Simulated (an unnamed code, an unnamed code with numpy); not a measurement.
# CdS: the band gap under zero-point and thermal motion, part 5 of 5

Wanted: the zero-point renormalisation and temperature dependence of the gap of CdS. The cell was relaxed beforehand at this level; its volume lies 3.9 % under that of the starting entry.

unnamed code; DFT LDA, scalar-relativistic, plane waves, PAW; PAW set soft_1.

So far, gap on the ground-state mesh (eV): step 2 (tight relaxation) 0.947; step 3 (effective masses) 0.947; step 4 (zone-centre phonons and dielectric response) 0.947; step 5 (phonons) 0.947; step 10 (another volume, V/V0 0.985) 0.978.

## (13) Another volume, V/V0 1.015

A slightly different volume, for the modes' and the gap's change with it.

The cell differs from the one that the last finished run ended in (a 4.050 → 4.091 Å, b 4.050 → 4.091 Å, c 4.050 → 4.091 Å).

input.yaml

```yaml
crystal:
  lattice:
    - [0.0, 2.8927549574, 2.8927549574]
    - [2.8927549574, 0.0, 2.8927549574]
    - [2.8927549574, 2.8927549574, 0.0]
  atoms:
    - { symbol: Cd, position: [0.0, 0.0, 0.0] }
    - { symbol: S, position: [0.75, 0.75, 0.75] }
kpoints:
  mp_grid: { grid: [9, 9, 9] }
hamiltonian:
  xc: lda
  pseudopotentials: { kind: paw, paw: { folder: soft_1 }, xc_functional: pbe }
scf:
  occupations: { method: fixed }
output:
  forces: true
  stress: true
  eigenvalues: true
```

On the command line:

```bash
$ dft run input.yaml --threads 4 --pin off --max-ram 10240MiB --backend cpu --events-out ev --progress --plain --runs-dir out
```

Numbers of over 12 decimals in the logs are rounded to 6 here.

What it wrote:

```text
[...]
Crystal: 2 atoms, lattice volume = 48.413 Å³
Basis set: ecut = 420 eV, 941 PW (Γ)
Bands: 17, of which v1, the nominal top of the filled ones, is band 13 counted from 1 (12 counted from 0)
Symmetry: 24 space group operations
[...]
k-points: 35 of 729 (time reversal used)
[...]
--- Band table (eV; the first three rows and the last of 35) ---
  k-point 0: bands = [... 9 lower, -0.3535, 6.9796, 6.9796, 6.9796, 7.8956, 13.3088, 13.3088, 13.3088]
  k-point 1: bands = [... 9 lower, -0.3548, 6.0363, 6.8742, 6.8742, 8.6732, 13.0783, 13.4768, 13.4768]
  k-point 2: bands = [... 9 lower, -0.3521, 4.6839, 6.6237, 6.6237, 9.4530, 12.9801, 13.7836, 13.7836]
  k-point 34: bands = [... 9 lower, 0.2888, 2.8653, 4.4455, 4.9047, 12.1411, 12.2109, 13.8373, 15.2585]
[key lines of the parts left out:]
SCF converged after 7 iterations
Free energy (F): -8988.699867 eV
Fermi energy:    6.979638 eV
P = ⅓ Tr σ = -0.9767 GPa (-9.767 kbar)
```

It took 0.95 s on 4 threads of Arm Neoverse V1, shared host; peak memory 0.31 GiB.

This step gave:

- free energy: -8988.6999 eV
- pressure: -0.9767 GPa
- volume per atom: 24.21 Å³/atom
- gap on the ground-state mesh: 0.9160 eV
- direct gap on the ground-state mesh: 0.9160 eV

For the gap on the ground-state mesh, step 10 gave 0.978 eV; this run, with V/V0 1.015, gives 0.916 eV.

## (14) Band edges at this volume, V/V0 1.015

input.yaml, the sections that differ from step 13:

```yaml
scf:
  occupations: { method: gaussian, width: 0.01 }
  n_extra_bands: 8
output:
  eigenvalues: true
  eigenstates: { kpoints: [[0.0, 0.0, 0.0], [0.0, 0.0, 0.0]] }
checkpoint:
  read: start.run
  write: ck
  compress: false
  write_wavefunctions: false
  write_every: 100000
# crystal, kpoints, hamiltonian: as in step 13
```

What it wrote:

```text
[...]
Crystal: 2 atoms, lattice volume = 48.413 Å³
Basis set: ecut = 420 eV, 941 PW (Γ)
Bands: 21, of which v1, the nominal top of the filled ones, is band 13 counted from 1 (12 counted from 0)
Symmetry: 24 space group operations
[...]
k-points: 35 of 729 (time reversal used)
[...]
--- Band table (eV; the first three rows and the last of 35) ---
  k-point 0: bands = [... 9 lower, -0.3534, 6.9796, 6.9796, 6.9796, 7.8956, 13.3088, 13.3088, 13.3088, ... 4 higher]
  k-point 1: bands = [... 9 lower, -0.3547, 6.0363, 6.8742, 6.8742, 8.6732, 13.0783, 13.4768, 13.4768, ... 4 higher]
  k-point 2: bands = [... 9 lower, -0.3521, 4.6839, 6.6237, 6.6237, 9.4530, 12.9801, 13.7836, 13.7836, ... 4 higher]
  k-point 34: bands = [... 9 lower, 0.2888, 2.8652, 4.4455, 4.9046, 12.1411, 12.2109, 13.8373, 15.2585, ... 4 higher]
[key lines of the parts left out:]
SCF converged after 2 iterations
Free energy (F): -8988.699867 eV
Fermi energy:    7.437684 eV
```

Wall time 1 s (4 threads); peak memory 0.32 GiB; 3.2 s of CPU time.

From the run's Fermi level; bands 1 to 13 are filled. Levels at the listed points:

| k1 | k2 | k3 | band 11 (eV) | band 12 (eV) | band 13 (eV) | band 14 (eV) | band 15 (eV) | band 16 (eV) |
| --- | --- | --- | --- | --- | --- | --- | --- | --- |
| 0 | 0 | 0 | -0.4581 | -0.4581 | -0.4581 | 0.4579 | 5.871 | 5.871 |
| 0 | 0 | 0 | -0.4581 | -0.4581 | -0.4581 | 0.4579 | 5.871 | 5.871 |

## (15) Phonons, V/V0 1.015

input.yaml, the sections that differ from step 14:

```yaml
scf:
  occupations: { method: fixed }
output:
  eigenvalues: true
phonons:
  method: dfpt
  qmesh: [3, 3, 3]
  temperatures: { t_max: 1000, t_step: 50 }
  qpath:
    path:
      - [[0.0, 0.0, 0.0], [-0.5, -0.5, 0.0], [-0.375, -0.375, 0.25]]
      - [[-0.375, 0.0, 0.375], [0.0, 0.0, 0.0], [0.0, 0.0, 0.5], [-0.5, -0.25, 0.25], [-0.5, -0.5, 0.0]]
    npoints: 10
# crystal, kpoints, hamiltonian: as in step 14
# checkpoint: removed
```

What it wrote:

```text
[...]
Crystal: 2 atoms, lattice volume = 48.413 Å³
Basis set: ecut = 420 eV, 941 PW (Γ), exchange–correlation on 60×60×60 points (8 copies of the dense FFT grid, shifted against one another)
Bands: 17, of which v1, the nominal top of the filled ones, is band 13 counted from 1 (12 counted from 0)
Symmetry: 24 space group operations
k-points: 35 of 729 (time reversal used)
[...]
optical modes at Γ + LO–TO along q̂ = [0.0000, 1.0000, 0.0000]:
      ω (cm⁻¹)  modes    IR ((D/Å)²/amu)
        237.42      2             8.5667
        291.02      1             4.2834
  optical modes at Γ + LO–TO along q̂ = [0.0000, 0.0000, 1.0000]:
      ω (cm⁻¹)  modes    IR ((D/Å)²/amu)
        237.42      2             8.5667
        291.02      1             4.2834
--- Phonons (arbitrary-q DFPT): 4 irreducible q on the 3×3×3 mesh ---
[...]
interpolated dispersion: 63 rows × 6 modes
[...]
[key lines of the parts left out:]
SCF converged after 9 iterations
Free energy (F): -8988.699867 eV
Fermi energy:    6.979639 eV
```

Run time: 84 s. Hardware: 4 threads; peak memory 1.2 GiB; 5.4 min of CPU time.

## (16) Thermal expansion and the gap

Mode Grüneisen parameters and the bulk modulus give the expansion, and the volume potential turns it into a shift of the gap.

This step: DFT LDA, scalar-relativistic, plane waves, PAW; PAW set soft_1 (unnamed code with numpy post-processing).

This step gave:

```yaml
bulk_modulus: 68.1 GPa
mean_grueneisen: 0.388
volume_deformation_potential_of_the_gap: -2.068 eV
```

Modes matched by rank; isotropic. Lattice part, by row:

| T (K) | dV/V from the static cell (%) | volume expansion (1e-6/K) | gap shift (meV) |
| --- | --- | --- | --- |
| 0 | 0.408 | - | -8.4 |
| 100 | 0.332 | -5.14 | -6.9 |
| 200 | 0.334 | 3.91 | -6.9 |
| 300 | 0.39 | 6.94 | -8.1 |
| 400 | 0.467 | 8.17 | -9.6 |
| 600 | 0.641 | 9.1 | -13.3 |
| 800 | 0.827 | 9.44 | -17.1 |

## (17) Results

* gap shift at 0 K, 3×3×3 cells (54 atoms): -13 meV ± 2
* gap shift at 300 K, 3×3×3 cells (54 atoms): -30 meV ± 5
* gap shift at 600 K, 3×3×3 cells (54 atoms): -70 meV ± 8
* shift by zero-point expansion: -8 meV
* further shift by expansion from 0 to 300 K: 0 meV

What this shows: Zero-point motion shifts the gap of CdS by about -13 meV in a supercell of 54 atoms. From 0 to 600 K the vibrations narrow the gap by 57 meV at fixed cell. The crystal is polar: long-wave LO modes that the supercell lacks would add about -39 meV at 0 K by a Fröhlich model. The method is adiabatic and samples the harmonic distribution with a few configurations. The expansion comes from force constants on a 3×3×3 mesh. Spin–orbit coupling is left out, which can shift and split bands of the heavier elements. The PAW files were made for PBE, whichever functional acts on the valence electrons.

[Launcher and loader lines and one remark on files are left out of these logs.]

[Logs are printed without paths, hosts, clocks, repeated set-up lines and the standing remarks that a program may print on its own settings, such as how far it seeks lower states.]

[Hosts, paths, dates, database ids (printed as entryN), source tags and the programs' standing remarks are cut or masked in the printed files.]
